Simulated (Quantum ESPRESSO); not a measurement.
# ZnS (F-43m): what a setting does to the phonons, part 2 of 7

Wanted: convergence of the phonon frequencies of ZnS (F-43m).

Quantum ESPRESSO 7.5; DFT LDA, scalar-relativistic, plane waves, PseudoDojo norm-conserving pseudopotentials.

So far. Step 2 (A probe with smearing): A gap of 1.9 eV opens on this mesh, so the crystal is taken as an insulator; the start stands at -4.4 GPa. Step 4 (Self-consistent run for the response): The cell stands at 0.001 GPa, close enough for phonons. The relaxed cell has a = 5.298 Å (conventional setting).

The database entry behind the starting cell differs from later determinations by our own check (about 0.1 % short), so it need not match the best structure at ambient conditions.

## (5) Zone-centre response

At q = 0 one unit cell holds all displacements; symmetry groups them into irreducible representations that are solved one by one. The response to a field gives ε∞ and the Born charges, which polar modes need.

ph.in

```
phonons
&INPUTPH
  prefix = 'x'
  outdir = './tmp'
  fildyn = 'g.dyn'
  tr2_ph = 1.0d-18
  epsil  = .true.
/
0.000000000000 0.000000000000 0.000000000000
```

The run is started by

```bash
> OMP_NUM_THREADS=1 mpirun -n 8 ph.x -nk 8 -in ph.in > ph.out
```

What it wrote:

```text
[banners, grids, parts of the stress and lines that vanish by symmetry left out]
[banner, memory and clock lines left out]
Program PHONON v.7.5

     ./tmp/x.save/

     IMPORTANT: XC functional enforced from input :
     Exchange-correlation= PW
                           (   1   4   0   0   0   0   0)
     Any further DFT definition will be discarded
     Please, verify this is what you really want

     G-vector sticks info

     Reading collected, re-writing distributed wavefunctions in ./tmp/

     Number and degeneracy of irreps per q-point
       N         xq(1)         xq(2)         xq(3)   N irreps
       1   0.000000000   0.000000000   0.000000000       2
        3   3

     Calculation of q =    0.0000000   0.0000000   0.0000000

     phonons

     bravais-lattice index     =            0
     lattice parameter (alat)  =       7.0787  a.u.
     unit-cell volume          =     250.8134 (a.u.)^3
     number of atoms/cell      =            2
     number of atomic types    =            2
     kinetic-energy cut-off    =      84.0000  Ry
     charge density cut-off    =     336.0000  Ry
     convergence threshold     =      1.0E-18
     beta                      =       0.7000
     number of iterations used =            4
     Exchange-correlation= PW
                           (   1   4   0   0   0   0   0)

     celldm(1)=    7.07873  celldm(2)=    0.00000  celldm(3)=    0.00000
     celldm(4)=    0.00000  celldm(5)=    0.00000  celldm(6)=    0.00000

     crystal axes: (cart. coord. in units of alat)
               a(1) = ( -0.7071  0.0000  0.7071 )
               a(2) = (  0.0000  0.7071  0.7071 )
               a(3) = ( -0.7071  0.7071  0.0000 )

     reciprocal axes: (cart. coord. in units 2 pi/alat)
               b(1) = ( -0.7071 -0.7071  0.7071 )
               b(2) = (  0.7071  0.7071  0.7071 )
               b(3) = ( -0.7071  0.7071 -0.7071 )

     Atoms inside the unit cell:

     Cartesian axes

     site n.  atom      mass           positions (alat units)
        1  Zn     65.3800   tau(    1) = (   -0.35355    0.35355    0.35355  )
        2  S      32.0600   tau(    2) = (    0.00000    0.00000    0.00000  )

     Computing dynamical matrix for
                    q = (   0.0000000   0.0000000   0.0000000 )

     25 Sym.Ops. (with q -> -q+G )

     G cutoff =  426.4715  (  26229 G-vectors)     FFT grid: ( 45, 45, 45)
     number of k points=    72
                       cart. coord. in units 2pi/alat
        k(    1) = (   0.0000000   0.0000000   0.0000000), wk =   0.0011574
        k(    2) = (  -0.0589256   0.0589256  -0.0589256), wk =   0.0092593
        k(    3) = (  -0.1178511   0.1178511  -0.1178511), wk =   0.0092593
        [... further k-points left out ...]

     PseudoPot. # 1 for Zn read from file:
     ./pseudo/Zn.upf
     Pseudo is Norm-conserving + core correction, Zval = 20.0
     Using radial grid of 1296 points,  6 beta functions with:
                l(1) =   0
                l(2) =   0
                l(3) =   1
                l(4) =   1
                l(5) =   2
                l(6) =   2

     PseudoPot. # 2 for S  read from file:
     ./pseudo/S.upf
     Pseudo is Norm-conserving + core correction, Zval =  6.0
     Using radial grid of 1132 points,  6 beta functions with:
                l(1) =   0
                l(2) =   0
                l(3) =   1
                l(4) =   1
                l(5) =   2
                l(6) =   2

     Mode symmetry, T_d (-43m)  point group:

     Electric field:
     Dielectric constant
     Born effective charges as d Force / d E

     Atomic displacements:
     There are    2 irreducible representations

     Representation     1      3 modes -  To be done

     Representation     2      3 modes -  To be done

     Alpha used in Ewald sum =   2.8000

     Electric Fields Calculation

      iter #   1   av.it.:   9.3
      thresh= 1.000E-02 alpha_mix =  0.700 |ddv_scf|^2 =  1.338E-07

      iter #   2   av.it.:  17.9
      thresh= 3.657E-05 alpha_mix =  0.700 |ddv_scf|^2 =  1.345E-08

      iter #   3   av.it.:  17.3
      thresh= 1.160E-05 alpha_mix =  0.700 |ddv_scf|^2 =  1.051E-10

      iter #   4   av.it.:  17.8
      thresh= 1.025E-06 alpha_mix =  0.700 |ddv_scf|^2 =  2.956E-12

      iter #   5   av.it.:  18.1
      thresh= 1.719E-07 alpha_mix =  0.700 |ddv_scf|^2 =  1.294E-13

      iter #   6   av.it.:  17.8
      thresh= 3.597E-08 alpha_mix =  0.700 |ddv_scf|^2 =  8.946E-16

      iter #   7   av.it.:  17.9
      thresh= 2.991E-09 alpha_mix =  0.700 |ddv_scf|^2 =  1.623E-17

      iter #   8   av.it.:  18.6
      thresh= 4.028E-10 alpha_mix =  0.700 |ddv_scf|^2 =  6.226E-20

     End of electric fields calculation

          Dielectric constant in cartesian axis

          (       6.227268596      -0.000000000      -0.000000000 )
          (       0.000000000       6.227268596      -0.000000000 )
          (      -0.000000000      -0.000000000       6.227268596 )

          Effective charges (d Force / dE) in cartesian axis without acoustic sum rule applied (asr)

           atom    1  Zn    Mean Z*:        1.90793
      Ex  (        1.90793       -0.00000       -0.00000 )
      Ey  (       -0.00000        1.90793        0.00000 )
      Ez  (       -0.00000        0.00000        1.90793 )
           atom    2  S     Mean Z*:       -1.90894
      Ex  (       -1.90894        0.00000       -0.00000 )
      Ey  (        0.00000       -1.90894       -0.00000 )
      Ez  (       -0.00000       -0.00000       -1.90894 )

          Effective charges Sum: Mean:       -0.00101
             -0.00101       -0.00000       -0.00000
             -0.00000       -0.00101        0.00000
             -0.00000        0.00000       -0.00101

          Effective charges (d Force / dE) in cartesian axis with asr applied:
           atom    1  Zn    Mean Z*:        1.90844
      E*x (        1.90844       -0.00000       -0.00000 )
      E*y (       -0.00000        1.90844        0.00000 )
      E*z (       -0.00000        0.00000        1.90844 )
           atom    2  S     Mean Z*:       -1.90844
      E*x (       -1.90844        0.00000        0.00000 )
      E*y (        0.00000       -1.90844       -0.00000 )
      E*z (        0.00000       -0.00000       -1.90844 )

     Representation #   1 modes #   1   2   3

     Self-consistent Calculation

      iter #   1   av.it.:   8.8
      thresh= 1.000E-02 alpha_mix =  0.700 |ddv_scf|^2 =  1.125E-07

      iter #   2   av.it.:  18.0
      thresh= 3.355E-05 alpha_mix =  0.700 |ddv_scf|^2 =  1.152E-08

      iter #   3   av.it.:  17.8
      thresh= 1.073E-05 alpha_mix =  0.700 |ddv_scf|^2 =  1.253E-10

      iter #   4   av.it.:  17.3
      thresh= 1.119E-06 alpha_mix =  0.700 |ddv_scf|^2 =  4.097E-13

      iter #   5   av.it.:  18.3
      thresh= 6.401E-08 alpha_mix =  0.700 |ddv_scf|^2 =  2.677E-15

      iter #   6   av.it.:  18.6
      thresh= 5.174E-09 alpha_mix =  0.700 |ddv_scf|^2 =  6.380E-17

[...]
End of self-consistent calculation

     Convergence has been achieved

     Representation #   2 modes #   4   5   6

     Self-consistent Calculation

[...]
iter #   3   av.it.:  18.4
      thresh= 8.697E-05 alpha_mix =  0.700 |ddv_scf|^2 =  2.726E-09

      iter #   4   av.it.:  18.5
      thresh= 5.222E-06 alpha_mix =  0.700 |ddv_scf|^2 =  2.192E-10

      iter #   5   av.it.:  18.6
      thresh= 1.481E-06 alpha_mix =  0.700 |ddv_scf|^2 =  1.200E-12

      iter #   6   av.it.:  19.2
      thresh= 1.095E-07 alpha_mix =  0.700 |ddv_scf|^2 =  3.794E-15

      iter #   7   av.it.:  18.7
      thresh= 6.160E-09 alpha_mix =  0.700 |ddv_scf|^2 =  1.839E-16

      iter #   8   av.it.:  18.9
      thresh= 1.356E-09 alpha_mix =  0.700 |ddv_scf|^2 =  1.855E-18

      iter #   9   av.it.:  18.6
      thresh= 1.362E-10 alpha_mix =  0.700 |ddv_scf|^2 =  1.268E-20

     End of self-consistent calculation

     Convergence has been achieved

     Number of q in the star =    1
     List of q in the star:
          1   0.000000000   0.000000000   0.000000000

          Dielectric constant in cartesian axis

          (       6.227268596      -0.000000000      -0.000000000 )
          (       0.000000000       6.227268596      -0.000000000 )
          (      -0.000000000      -0.000000000       6.227268596 )

          Effective charges (d Force / dE) in cartesian axis without acoustic sum rule applied (asr)

           atom    1  Zn    Mean Z*:        1.90793
      Ex  (        1.90793       -0.00000       -0.00000 )
      Ey  (       -0.00000        1.90793        0.00000 )
      Ez  (       -0.00000        0.00000        1.90793 )
           atom    2  S     Mean Z*:       -1.90894
      Ex  (       -1.90894        0.00000       -0.00000 )
      Ey  (        0.00000       -1.90894       -0.00000 )
      Ez  (       -0.00000       -0.00000       -1.90894 )

          Effective charges Sum: Mean:       -0.00101
             -0.00101       -0.00000       -0.00000
             -0.00000       -0.00101        0.00000
             -0.00000        0.00000       -0.00101

          Effective charges (d Force / dE) in cartesian axis with asr applied:
           atom    1  Zn    Mean Z*:        1.90844
      E*x (        1.90844       -0.00000       -0.00000 )
      E*y (       -0.00000        1.90844        0.00000 )
      E*z (       -0.00000        0.00000        1.90844 )
           atom    2  S     Mean Z*:       -1.90844
      E*x (       -1.90844        0.00000        0.00000 )
      E*y (        0.00000       -1.90844       -0.00000 )
      E*z (        0.00000       -0.00000       -1.90844 )

     Diagonalizing the dynamical matrix

     q = (    0.000000000   0.000000000   0.000000000 )

 **************************************************************************
     freq (    1) =       0.084900 [THz] =       2.831944 [cm-1]
     freq (    2) =       0.084900 [THz] =       2.831944 [cm-1]
     freq (    3) =       0.084900 [THz] =       2.831944 [cm-1]
     freq (    4) =       8.729817 [THz] =     291.195347 [cm-1]
     freq (    5) =       8.729817 [THz] =     291.195347 [cm-1]
     freq (    6) =       8.729817 [THz] =     291.195347 [cm-1]
 **************************************************************************

     Mode symmetry, T_d (-43m)  point group:

     freq (   1-   3) =          2.8  [cm-1]   --> T_2  G_15 P_4   I+R
     freq (   4-   6) =        291.2  [cm-1]   --> T_2  G_15 P_4   I+R
```

It took 5.2 min on 8 MPI ranks of Arm Neoverse V2, shared host.

Numbers from this step:

```yaml
miss_of_the_charge_sum_rule: 0.001010 e
largest_acoustic_frequency_at_the_zone_centre_before_the_sum_rule: 2.83 cm⁻¹
highest_optical_zone_centre_mode_no_lo_to_term: 291.2 cm⁻¹
lowest_optical_zone_centre_mode: 291.2 cm⁻¹
mean_high_frequency_dielectric_constant: 6.227
largest_born_charge_in_size_third_of_the_trace: 1.909 e
```

Born charge (rows field, columns displacement), before the sum rule (e), principal values of the symmetric part by kind of site:

```
atom  atoms with these values    low  middle   high   mean
 Zn1                        1   1.91    1.91   1.91   1.91
  S2                        1  -1.91   -1.91  -1.91  -1.91
```

In full for S2:

```
-1.91  0.00  0.00
 0.00 -1.91  0.00
 0.00  0.00 -1.91
```

High-frequency dielectric tensor:

```
6.23 0.00 0.00
0.00 6.23 0.00
0.00 0.00 6.23
```

The acoustic modes at Γ come out as far as 2.8 cm⁻¹ from zero, where they should vanish, a small numerical error; the Born charges miss their sum rule by 0.0010 e, which is good.

## (6) Zone-centre analysis

A rigid shift of the crystal must cost nothing, but grids and finite bases break this; the acoustic sum rule is imposed before the matrix is diagonalised again. With Born charges the intensities follow, and the static dielectric tensor.

dynmat.in

```
&INPUT
  fildyn = 'g.dyn'
  asr    = 'simple'
  fileig = 'dynmat.eig'
  lperm  = .true.
/
```

The run is started by

```bash
> dynmat.x -in dynmat.in > dynmat.out
```

What it wrote:

```text
[banner, memory and clock lines left out]
Program DYNMAT v.7.5

     Reading Dynamical Matrix from file g.dyn
     ...Force constants read
     ...epsilon and Z* read
     A direction for q was not specified:TO-LO splitting will be absent

     Polarizability (A^3 units)
     multiply by 0.364641 for Clausius-Mossotti correction
        15.460341    0.000000   -0.000000
        -0.000000   15.460341   -0.000000
        -0.000000   -0.000000   15.460341

     IR activities are in (D/A)^2/amu units

# mode   [cm-1]    [THz]      IR
    1     -0.00   -0.0000    0.0000
    2     -0.00   -0.0000    0.0000
    3      0.00    0.0000    0.0000
    4    291.19    8.7297    3.9062
    5    291.19    8.7297    3.9062
    6    291.19    8.7297    3.9062

Electronic dielectric permittivity tensor (relative, adimensional)
         6.227269    0.000000   -0.000000
        -0.000000    6.227269   -0.000000
        -0.000000   -0.000000    6.227269

 ... with zone-center polar mode contributions
         8.870889    0.000000   -0.000000
         0.000000    8.870889    0.000000
        -0.000000    0.000000    8.870889
```

Wall time 0.54 s (1 thread).

Read from the output:

```yaml
mean_static_dielectric_constant: 8.871
```

Unit eigenvectors of the mass-weighted matrix after the sum rule; no LO-TO term. Modes at Γ, with each element's share of the kinetic energy:

```
mode  frequency (cm⁻¹)  symmetry  Zn %  S %
   1               0.0  acoustic    67   33
   2               0.0  acoustic    67   33
   3               0.0  acoustic    67   33
   4             291.2        T2    33   67
   5             291.2        T2    33   67
   6             291.2        T2    33   67
```

Displacements in mode 6 (291.2 cm⁻¹), the largest set to 1:
```
Zn1 -0.49  0.43 -0.14
S2   1.00 -0.89  0.29
```

Degenerate modes summed, no LO-TO term. Infrared lines, with heights relative to the strongest:

```
position (cm⁻¹)  lines merged  label  IR intensity, relative
            291             3     T2                     100
```

Static dielectric tensor (ions relaxed, fixed cell):

```
8.87 0.00 0.00
0.00 8.87 0.00
0.00 0.00 8.87
```

The rule moves no optical mode by more than 0.1 cm⁻¹.

## (7) The LO-TO splitting (1 0 0)

A longitudinal polar mode sets up a macroscopic field that stiffens it; the term hangs on the direction from which q goes to zero.

dynmat.in

```
&INPUT
  fildyn = 'g.dyn'
  asr    = 'simple'
  fileig = 'dynmat.eig'
  q(1)   = 1.0
  q(2)   = 0.0
  q(3)   = 0.0
/
```

The run is started by

```bash
> dynmat.x -in dynmat.in > dynmat.out
```

What it wrote:

```text
[banner, memory and clock lines left out]
Program DYNMAT v.7.5

     Reading Dynamical Matrix from file g.dyn
     ...Force constants read
     ...epsilon and Z* read

     Polarizability (A^3 units)
     multiply by 0.364641 for Clausius-Mossotti correction
        15.460341    0.000000   -0.000000
        -0.000000   15.460341   -0.000000
        -0.000000   -0.000000   15.460341

     IR activities are in (D/A)^2/amu units

# mode   [cm-1]    [THz]      IR
    1     -0.00   -0.0000    0.0000
    2     -0.00   -0.0000    0.0000
    3      0.00    0.0000    0.0000
    4    291.19    8.7297    3.9062
    5    291.19    8.7297    3.9062
    6    347.54   10.4191    3.9062
```

The job ended after 0.51 s (1 thread).

Read from the output:

```yaml
highest_mode_moved_by_the_lo_to_term: 347.5 cm⁻¹
```

Zone-centre frequencies as printed; negative means imaginary. Modes:

```
mode  frequency (cm⁻¹)
   1                 0
   2                 0
   3                 0
   4             291.2
   5             291.2
   6             347.5
```

The field moves one mode, from 291 to 348 cm⁻¹; the others stay.

## (8) Ground state, cutoff 29 Ry

Energy, stress and frequencies converge at unlike rates, so the cutoff is scanned on the frequencies themselves.

scf.in

```
&CONTROL
  calculation = 'scf'
  prefix      = 'x'
  outdir      = './tmp'
  pseudo_dir  = './pseudo'
  tprnfor     = .true.
  tstress     = .true.
/
&SYSTEM
  ibrav       = 0
  nat         = 2
  ntyp        = 2
  ecutwfc     = 29.0
  occupations = 'fixed'
  nbnd        = 15
/
&ELECTRONS
  conv_thr         = 1.0d-12
  mixing_beta      = 0.7
  electron_maxstep = 100
/
ATOMIC_SPECIES
 Zn     65.3800  Zn.upf
 S      32.0600  S.upf
CELL_PARAMETERS angstrom
    -2.648752439    0.000000000    2.648752439
     0.000000000    2.648752439    2.648752439
    -2.648752439    2.648752439    0.000000000
ATOMIC_POSITIONS crystal
 Zn     0.250000000   0.250000000   0.250000000
 S      0.000000000   0.000000000   0.000000000
K_POINTS automatic
 12 12 12 0 0 0
```

The run is started by

```bash
> OMP_NUM_THREADS=1 mpirun -n 8 pw.x -nk 8 -in scf.in > scf.out
```

What it wrote:

```text
[banners, grids, parts of the stress and lines that vanish by symmetry left out]
[banner, memory and clock lines left out]
Program PWSCF v.7.5

[...]
kinetic-energy cutoff     =      29.0000  Ry
     charge density cutoff     =     116.0000  Ry
     scf convergence threshold =      1.0E-12
[...]
Exchange-correlation= SLA  PW   NOGX NOGC
                           (   1   4   0   0   0   0   0)
[...]
24 Sym. Ops. (no inversion) found
[...]
number of k points=    72
[...]
End of self-consistent calculation
[...]
highest occupied, lowest unoccupied level (ev):     8.7729    9.1478
!    total energy              =    -426.25880812 Ry
[...]
convergence has been achieved in  13 iterations
[...]
atom    1 type  1   force =     0.00000000    0.00000000    0.00000000
     atom    2 type  2   force =    -0.00000000    0.00000000   -0.00000000
     Total force =     0.000000     Total SCF correction =     0.000000
[...]
total   stress  (Ry/bohr**3)                   (kbar)     P=   -18436.08
[...]
XML data file, charge density, pseudopotentials, collected wavefunctions
```

The job ended after 2.3 s (8 MPI ranks; 17 s of CPU time).

## (9) Zone-centre response, cutoff 29 Ry

It starts from a fresh copy of the ground state of step 8.

Edit ph.in of step 5 so:

```diff
@@ -4,3 +4,3 @@
   outdir = './tmp'
-  fildyn = 'g.dyn'
+  fildyn = 's.dyn'
   tr2_ph = 1.0d-18
```

The run is started by

```bash
> OMP_NUM_THREADS=1 mpirun -n 8 ph.x -nk 8 -in ph.in > ph.out
```

What it wrote:

```text
[banners, grids, parts of the stress and lines that vanish by symmetry left out]
[banner, memory and clock lines left out]
Program PHONON v.7.5

[...]
Exchange-correlation= PW
                           (   1   4   0   0   0   0   0)
[...]
kinetic-energy cut-off    =      29.0000  Ry
     charge density cut-off    =     116.0000  Ry
     convergence threshold     =      1.0E-18
[...]
Exchange-correlation= PW
                           (   1   4   0   0   0   0   0)
[...]
q = (   0.0000000   0.0000000   0.0000000 )
     25 Sym.Ops. (with q -> -q+G )
     G cutoff =  147.2342  (   5209 G-vectors)     FFT grid: ( 25, 25, 25)
     number of k points=    72
[...]
Mode symmetry, T_d (-43m)  point group:
[...]
Dielectric constant
[...]
End of electric fields calculation
          Dielectric constant in cartesian axis
          (      18.260365538      -0.000000000       0.000000000 )
[...]
Ey  (        0.00000        4.85810       -0.00000 )
      Ez  (       -0.00000       -0.00000        4.85810 )
           atom    2  S     Mean Z*:       -2.47471
      Ex  (       -2.47471       -0.00000       -0.00000 )
      Ey  (        0.00000       -2.47471       -0.00000 )
      Ez  (       -0.00000       -0.00000       -2.47471 )
          Effective charges Sum: Mean:        2.38339
[...]
Effective charges (d Force / dE) in cartesian axis with asr applied:
           atom    1  Zn    Mean Z*:        3.66640
[...]
atom    2  S     Mean Z*:       -3.66640
[...]
q = (    0.000000000   0.000000000   0.000000000 )
[...]
freq (    1) =      -0.270876 [THz] =      -9.035455 [cm-1]
     freq (    2) =      -0.270876 [THz] =      -9.035455 [cm-1]
     freq (    3) =      -0.270876 [THz] =      -9.035455 [cm-1]
     freq (    4) =       5.770004 [THz] =     192.466608 [cm-1]
     freq (    5) =       5.770004 [THz] =     192.466608 [cm-1]
     freq (    6) =       5.770004 [THz] =     192.466608 [cm-1]
[...]
Mode symmetry, T_d (-43m)  point group:
     freq (   1-   3) =         -9.0  [cm-1]   --> T_2  G_15 P_4   I+R
     freq (   4-   6) =        192.5  [cm-1]   --> T_2  G_15 P_4   I+R
```

The job ended after 40 s (8 MPI ranks).

## (10) Self-consistent run for the response, cutoff 42 Ry

Edit scf.in of step 8 so:

```diff
@@ -12,3 +12,3 @@
   ntyp        = 2
-  ecutwfc     = 29.0
+  ecutwfc     = 42.0
   occupations = 'fixed'
```

The run is started by

```bash
> OMP_NUM_THREADS=1 mpirun -n 8 pw.x -nk 8 -in scf.in > scf.out
```

What it wrote:

```text
[banners, grids, parts of the stress and lines that vanish by symmetry left out]
[banner, memory and clock lines left out]
Program PWSCF v.7.5

[...]
kinetic-energy cutoff     =      42.0000  Ry
     charge density cutoff     =     168.0000  Ry
     scf convergence threshold =      1.0E-12
[...]
Exchange-correlation= SLA  PW   NOGX NOGC
                           (   1   4   0   0   0   0   0)
[...]
24 Sym. Ops. (no inversion) found
[...]
number of k points=    72
[...]
End of self-consistent calculation
[...]
highest occupied, lowest unoccupied level (ev):     8.0250    9.8955
!    total energy              =    -437.68253281 Ry
[...]
convergence has been achieved in  11 iterations
[...]
atom    1 type  1   force =     0.00000000    0.00000000   -0.00000000
     atom    2 type  2   force =    -0.00000000   -0.00000000    0.00000000
     Total force =     0.000000     Total SCF correction =     0.000000
[...]
total   stress  (Ry/bohr**3)                   (kbar)     P=    -6155.61
[...]
XML data file, charge density, pseudopotentials, collected wavefunctions
```

The job ended after 3.7 s (8 MPI ranks).

[end of part 2 of 7]

[Host names and launcher messages were left out of these logs when they were recorded.]

[Logs are printed without paths, hosts, clocks, repeated set-up lines and the standing remarks that a program may print on its own settings, such as how far it seeks lower states.]

[Hosts, paths, dates, database ids (printed as entryN), source tags and the programs' standing remarks are cut or masked in the printed files.]
